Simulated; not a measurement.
# SrSi2 with S on a Si site: unfolded bands, part 4 of 4

Wanted: the spectral function A(k,E) of SrSi2 with S on a Si site along the parent's path.

DFT, LDA, plane-wave PAW, default files, scalar-relativistic.

So far. Step 2 (The host crystal): At this lattice the functional leaves a pressure of -3.1 GPa, which narrows the bands against the functional's own equilibrium. At the Fermi level the DOS is 1.86 states/eV a cell.

### Step 4. Unfolding onto the small cell (continued)

ELF in the bc plane at fractional x = 0.084, through the centre, with atoms of Sr and Si and S within 0.45 Å of it. It is the smooth field of the valence electrons, not physical close to the nuclei.

Values, 13 rows by 16 columns, each cell a mean:
```
0.82 0.60 0.11 0.21 0.18 0.28 0.48 0.34 0.12 0.53 0.72 0.72 0.64 0.27 0.24 0.80
0.30 0.16 0.16 0.11 0.29 0.78 0.75 0.78 0.15 0.45 0.73 0.69 0.50 0.27 0.11 0.27
0.49 0.61 0.44 0.12 0.30 0.78 0.79 0.50 0.16 0.64 0.77 0.68 0.70 0.63 0.48 0.38
0.67 0.62 0.53 0.40 0.20 0.19 0.19 0.09 0.24 0.57 0.69 0.76 0.75 0.50 0.64 0.72
0.40 0.58 0.73 0.77 0.74 0.29 0.09 0.09 0.11 0.14 0.30 0.59 0.48 0.41 0.65 0.65
0.28 0.73 0.52 0.48 0.82 0.32 0.11 0.51 0.70 0.46 0.12 0.50 0.73 0.73 0.61 0.28
0.18 0.72 0.83 0.76 0.49 0.09 0.43 0.80 0.71 0.72 0.12 0.29 0.38 0.26 0.22 0.16
0.20 0.21 0.35 0.28 0.17 0.08 0.30 0.73 0.72 0.33 0.08 0.11 0.10 0.54 0.79 0.78
0.19 0.40 0.66 0.60 0.49 0.42 0.26 0.18 0.19 0.31 0.37 0.16 0.18 0.77 0.81 0.76
0.22 0.72 0.80 0.70 0.70 0.70 0.70 0.60 0.63 0.78 0.73 0.36 0.09 0.30 0.42 0.20
0.18 0.42 0.55 0.63 0.59 0.39 0.55 0.75 0.67 0.71 0.74 0.56 0.39 0.31 0.21 0.12
0.32 0.22 0.16 0.47 0.60 0.53 0.65 0.57 0.47 0.69 0.77 0.50 0.63 0.69 0.30 0.15
0.81 0.72 0.14 0.34 0.62 0.59 0.36 0.17 0.29 0.67 0.55 0.35 0.56 0.58 0.19 0.69
```
Columns run along b (9.8 Å), rows up along c (9.8 Å). Atoms in or near the plane, at fractional coordinates: Sr at (0.49, 0.50), Sr at (0.37, 0.86), Si at (0.34, 0.16), Si at (0.83, 0.66), S at (0.18, 0.57), Si at (0.71, 0.04).

Recipe: projected DOS times atomic cross section and asymmetry factor (linear light, 30° from the polarisation), occupied states only, Fermi edge at 300 K, a Lorentzian width of 0.2 eV growing by 0.08 eV per eV of binding energy, and a resolution of 0.2 eV. Curves are cut 10 eV under the photon energy, above any shell that the free atom's threshold puts out of reach, or at the lower edge of the window: 11.2 eV at 21.2 eV, 19.2 eV at 60 eV, 19.2 eV at 1486.7 eV and 19.2 eV at 5950 eV. A star in tables and legends marks shells that hold the states left over by the projection (2.7 % of the filled ones), a stand-in for orbitals that the files don't project on. Matrix elements of the solid and inelastic losses aren't modelled, nor non-dipole terms, which matter above 3 keV.

How the area divides among the shells (%):

```
 shell  21.2 eV  60 eV  1486.7 eV  5950 eV
  S 3s      0.0    2.6        1.9      2.4
  S 3p     27.3    4.8        1.0      0.3
 Si 3s     14.4   22.7       12.1     13.4
 Si 3p     25.5   39.4        3.4      0.8
 Sr 4p      0.0   29.6       80.2     81.6
Sr 4d*     31.8    0.4        0.7      0.2
```

Cross sections used, in Mb an electron:

```
 shell  21.2 eV  60 eV  1486.7 eV  5950 eV
  S 3s        -   0.19     9.8e-4   3.4e-5
  S 3p      1.1   0.18     2.5e-4   2.5e-6
 Si 3s     0.13   0.15     5.3e-4   1.6e-5
 Si 3p     0.15   0.13     8.8e-5   7.5e-7
 Sr 4p        -   0.13     0.0018   5.6e-5
Sr 4d*      2.5  0.017     2.4e-4   1.8e-6
```

The largest force component on a free atom is 0.021 eV/Å, so the atoms are at rest for these settings too. At the Fermi level the DOS is 6.89 states/eV a cell.

### Step 5. Other settings

This step: DFT, LDA, plane-wave PAW, default files, scalar-relativistic; changed: kpoints.mp_grid.grid = [5, 5, 5].

Other settings are tried.

Input file input.yaml:

```yaml
crystal:
  lattice:
    - [4.429, 4.429, 0.0]
    - [2.2145, -6.6435, 6.921]
    - [6.6435, -2.2145, -6.921]
  atoms:
    - { symbol: Sr, position: [0.0170990362, 0.4927871572, 0.4957587403] }
    - { symbol: Sr, position: [0.497908633, 0.7455658953, 0.7505602615] }
    - { symbol: Sr, position: [-0.0029029992, -0.0005602615, 0.0044341047] }
    - { symbol: Sr, position: [0.4799293807, 0.2542412597, 0.2572128428] }
    - { symbol: Sr, position: [0.500612492, 0.625612492, 0.124387508] }
    - { symbol: Sr, position: [-0.0026930492, 0.8868050657, 0.3775951724] }
    - { symbol: Sr, position: [0.5035653116, 0.1285653116, 0.6214346884] }
    - { symbol: Sr, position: [0.0119029425, 0.3724048276, 0.8631949343] }
    - { symbol: Si, position: [0.5792106786, 0.0903696862, 0.9181308817] }
    - { symbol: Si, position: [0.0772471161, 0.3384862622, 0.1611531014] }
    - { symbol: Si, position: [0.6000860447, 0.5888468986, 0.4115137378] }
    - { symbol: Si, position: [0.0930281259, 0.8318691183, 0.6596303138] }
    - { symbol: Si, position: [0.5654190894, 0.957886177, 0.2846133646] }
    - { symbol: S, position: [0.051034554, 0.176034554, 0.573965446] }
    - { symbol: Si, position: [0.6078537229, 0.4653866354, 0.792113823] }
    - { symbol: Si, position: [0.085889594, 0.710889594, 0.039110406] }
    - { symbol: Si, position: [0.4293250689, 0.7940156802, 0.4561306646] }
    - { symbol: Si, position: [0.8957498824, 0.0207498824, 0.7292501176] }
    - { symbol: Si, position: [0.4085599468, 0.2938693354, 0.9559843198] }
    - { symbol: Si, position: [0.918514624, 0.543514624, 0.206485376] }
    - { symbol: Si, position: [0.4111254309, 0.9144415192, 0.0781469924] }
    - { symbol: Si, position: [0.8883997967, 0.1609862807, 0.3146210029] }
    - { symbol: Si, position: [0.4579654811, 0.4353789971, 0.5890137193] }
    - { symbol: Si, position: [0.9251690959, 0.6718530076, 0.8355584808] }
kpoints:
  mp_grid: { grid: [5, 5, 5] }
scf:
  occupations: { method: fermi_dirac, width: 0.05 }
  n_extra_bands: 27
hamiltonian:
  xc: lda
  pseudopotentials: { kind: paw }
output:
  forces: true
  stress: true
  eigenstates:
    kpoints:
      - [0.0, 0.0, 0.0]
      - [0.16666667, -0.08333333, 0.08333333]
      - [0.33333333, -0.16666667, 0.16666667]
      - [0.5, -0.25, 0.25]
      - [-0.33333333, -0.33333333, 0.33333333]
      - [-0.16666667, -0.41666667, 0.41666667]
      # [... 13 more points ...]
      - [0.3366075, -0.33169625, 0.00491125]
      - [0.44881, -0.275595, 0.173215]
    e_range: [-9.0, 4.0]
    unfold: { supercell_matrix: [[1, 1, 2], [-1, 1, -1], [-1, 1, 1]] }
```

The run is started by

```bash
$ dft run input.yaml --threads 4 --pin off --max-ram 10240MiB --backend cpu --events-out ev --progress --plain --runs-dir out
```

Numbers of over 12 decimals in the logs are rounded to 6 here.

What it wrote:

```text
[...]
Crystal: 24 atoms, lattice volume = 543.050 Å³
Basis set: ecut = 420 eV, 10649 PW (Γ)
Bands: 100, of which v1, the nominal top of the filled ones, is band 73 counted from 1 (72 counted from 0)
Symmetry: 2 space group operations
[...]
k-points: 39 of 125 (time reversal used)
[...]
SCF iter   1: F=—  HF=-37565.640054 eV  |F-HF|=—  |Δ(HF+E_count)|=         —  Δρ=4.78e-3  dr2=1.16e-1  ethr=1.77e-3  ⟨swp⟩=10.5  Hψ=23850  notcnv=0  defer=270
[...]
SCF iter   8: F=-37565.599048 eV  HF=-37565.599048 eV  |F-HF|=4.13e-9  |Δ(HF+E_count)|=   2.93e-8  Δρ=6.56e-7  dr2=5.45e-9  ethr=6.85e-11  ⟨swp⟩=4.0  Hψ=11062  notcnv=0
SCF 1 converged in 8 iterations: F = -37565.599048 eV  dr2 = 5.45e-9
[...]
SCF converged after 8 iterations
Free energy (F): -37565.599048 eV
[...]
Internal energy: -37565.539898 eV  (E = F + TS)
E sigma→0 (E₀):  -37565.569473 eV
Entropy (-TS):   -0.059151 eV (-2.465 meV/atom)
Fermi energy:    8.179768 eV
[...]
--- Forces (eV/Å), atoms counted from 1 ---
  atom   1  Sr    -0.01021293    -0.01169767    -0.00984106
  atom   2  Sr    -0.00615466     0.00267406     0.00145945
  atom   3  Sr     0.00615466    -0.00267406     0.00145945
  atom   4  Sr     0.01021293     0.01169767    -0.00984106
  atom   5  Sr     0.00000000     0.00000000     0.00120225
  atom   6  Sr    -0.00008562    -0.00943169    -0.00470616
  atom   7  Sr     0.00000000     0.00000000    -0.01907310
  atom   8  Sr     0.00008562     0.00943169    -0.00470616
  atom   9  Si    -0.00498965    -0.00027096     0.00335606
  atom  10  Si     0.00801207    -0.00682243     0.01400687
  atom  11  Si    -0.00801207     0.00682243     0.01400687
  atom  12  Si     0.00498965     0.00027096     0.00335606
  atom  13  Si    -0.00749092    -0.00566886     0.01533220
  atom  14  S      0.00000000     0.00000000     0.02431753
  atom  15  Si     0.00749092     0.00566886     0.01533220
  atom  16  Si     0.00000000     0.00000000    -0.01254801
  atom  17  Si     0.00100437     0.00995382    -0.01196444
  atom  18  Si     0.00000000     0.00000000    -0.01839745
  atom  19  Si    -0.00100437    -0.00995382    -0.01196444
  atom  20  Si     0.00000000     0.00000000    -0.00972942
  atom  21  Si    -0.00749293    -0.00971609     0.00059417
  atom  22  Si     0.00274777    -0.01057118     0.00888032
  atom  23  Si    -0.00274777     0.01057118     0.00888032
  atom  24  Si     0.00749293     0.00971609     0.00059417
  max |Σ_I F_I| component: 6.62e-6 eV/Å
--- Stress (GPa, compression-positive) ---
       -1.444622      -0.070045       0.000000
       -0.070045      -2.632562       0.000000
        0.000000       0.000000      -1.940294
  P = ⅓ Tr σ = -2.0058 GPa (-20.058 kbar)
--- Band table (eV; the first three rows and the last of 39) ---
  k-point 0: bands = [... 69 lower, 7.0032, 7.1275, 7.3153, 8.5651, 8.6168, 8.7603, 9.2563, 9.4251, ... 23 higher]
  k-point 1: bands = [... 69 lower, 7.1406, 7.2874, 7.5028, 8.2678, 8.6285, 8.8591, 8.9875, 9.2278, ... 23 higher]
  k-point 2: bands = [... 69 lower, 7.2810, 7.4963, 7.6657, 8.0744, 8.5045, 8.7620, 8.9243, 9.1947, ... 23 higher]
  k-point 38: bands = [... 69 lower, 7.4874, 7.6486, 7.6885, 7.9593, 8.1480, 8.7052, 8.9014, 9.2941, ... 23 higher]
```

Run time: 2.1 min. Hardware: 4 threads of Arm Neoverse V2, shared host; peak memory 2.4 GiB; 8.4 min of CPU time.

Residual by cycle:

cycle, log10 residual and a bar from the least value:
```
        1       -0.9 ##############################
        2       -1.4 ############################
        3       -2.7 #######################
        4       -4.0 #################
        5       -5.1 #############
        6       -6.2 #########
        7       -6.8 ######
        8       -8.3
```

The setting was moved on purpose (kpoints.mp_grid.grid = [5, 5, 5]), yet the run converged, and its energy lies within 1 meV an atom of the base run's, at the same geometry.

Side by side:

```
                    quantity   this run  sound run  difference
            free energy (eV)  -37565.60  -37565.60      4.3e-4
energy at zero smearing (eV)  -37565.57  -37565.57     0.00151
       smearing term TS (eV)   0.059151   0.056996     0.00215
           Fermi energy (eV)     8.1798     8.1788     0.00101
      gap by band count (eV)   -0.48662   -0.56660      0.0800
              pressure (GPa)    -2.0058    -2.0287      0.0229
```

The two runs differ clearly in the gap by band count: -0.487 eV against -0.567 eV.

### Step 6. Outcome

| Item | Value |
| --- | --- |
| least gap of the main run, on its meshes and path | under 0.05 eV or none |
| weight of the stored levels near the edges (6 eV each way at most) held by levels of under half a state | 52 %, in 25.8 levels a point |
| strongest listed peak within 13 eV of the zero, at 1486.7 eV | 9.8 eV binding, mostly Si 3s |
| strongest listed peak within 13 eV of the zero, at 21.2 eV | 1.1 eV binding, mostly Sr 4d* |

**Reading.** In SrSi2 with S on a Si site, 7 % of the unfolded weight of the stored levels near the edges (6 eV each way at most) lies in levels of weight 0.8 or more, which follow one band of the small cell, and 52 % in levels under 0.5 (counting the strongest levels, 40 or so a point); close or degenerate levels can share a band's weight without a visible splitting, and the cell has no clear gap on its mesh. At 21.2 eV the valence spectrum has its highest listed peaks within 10.8 eV at 1.1 eV (Sr 4d*), 3.0 eV (mixed, S 3p leading) and 4.3 eV (S 3p). At 1486.7 eV the valence spectrum has its highest listed peaks within 13 eV at 1.1 eV (mixed, Si 3s leading), 4.3 eV (mixed, Si 3s leading), 5.8 eV (Si 3s), 8.0 eV (Si 3s) and 9.8 eV (Si 3s), and the deeper Sr 4p line at 17.1 eV is higher still (without the spin–orbit splitting that a measurement shows). The shell named is the one with most of the intensity, cross sections included, not always the one with most states there. Point labels of the unfolded spectra are those of the small cell's ideal zone; band tables of other cells use their own zones, and a strained cell shifts the points a little. One cell of 24 atoms and one direction of each star were sampled; over many such cells the split levels would merge into broadened bands.

[Logs are printed without paths, hosts, clocks, repeated set-up lines and the standing remarks that a program may print on its own settings, such as how far it seeks lower states.]

[Hosts, paths, dates, database ids (printed as entryN), source tags and the programs' standing remarks are cut or masked in the printed files.]

[Maps of the electrostatic potential energy from the program leave out the sawtooth potential of an applied field or a dipole correction, so their vacuum need not be flat; work functions include it.]
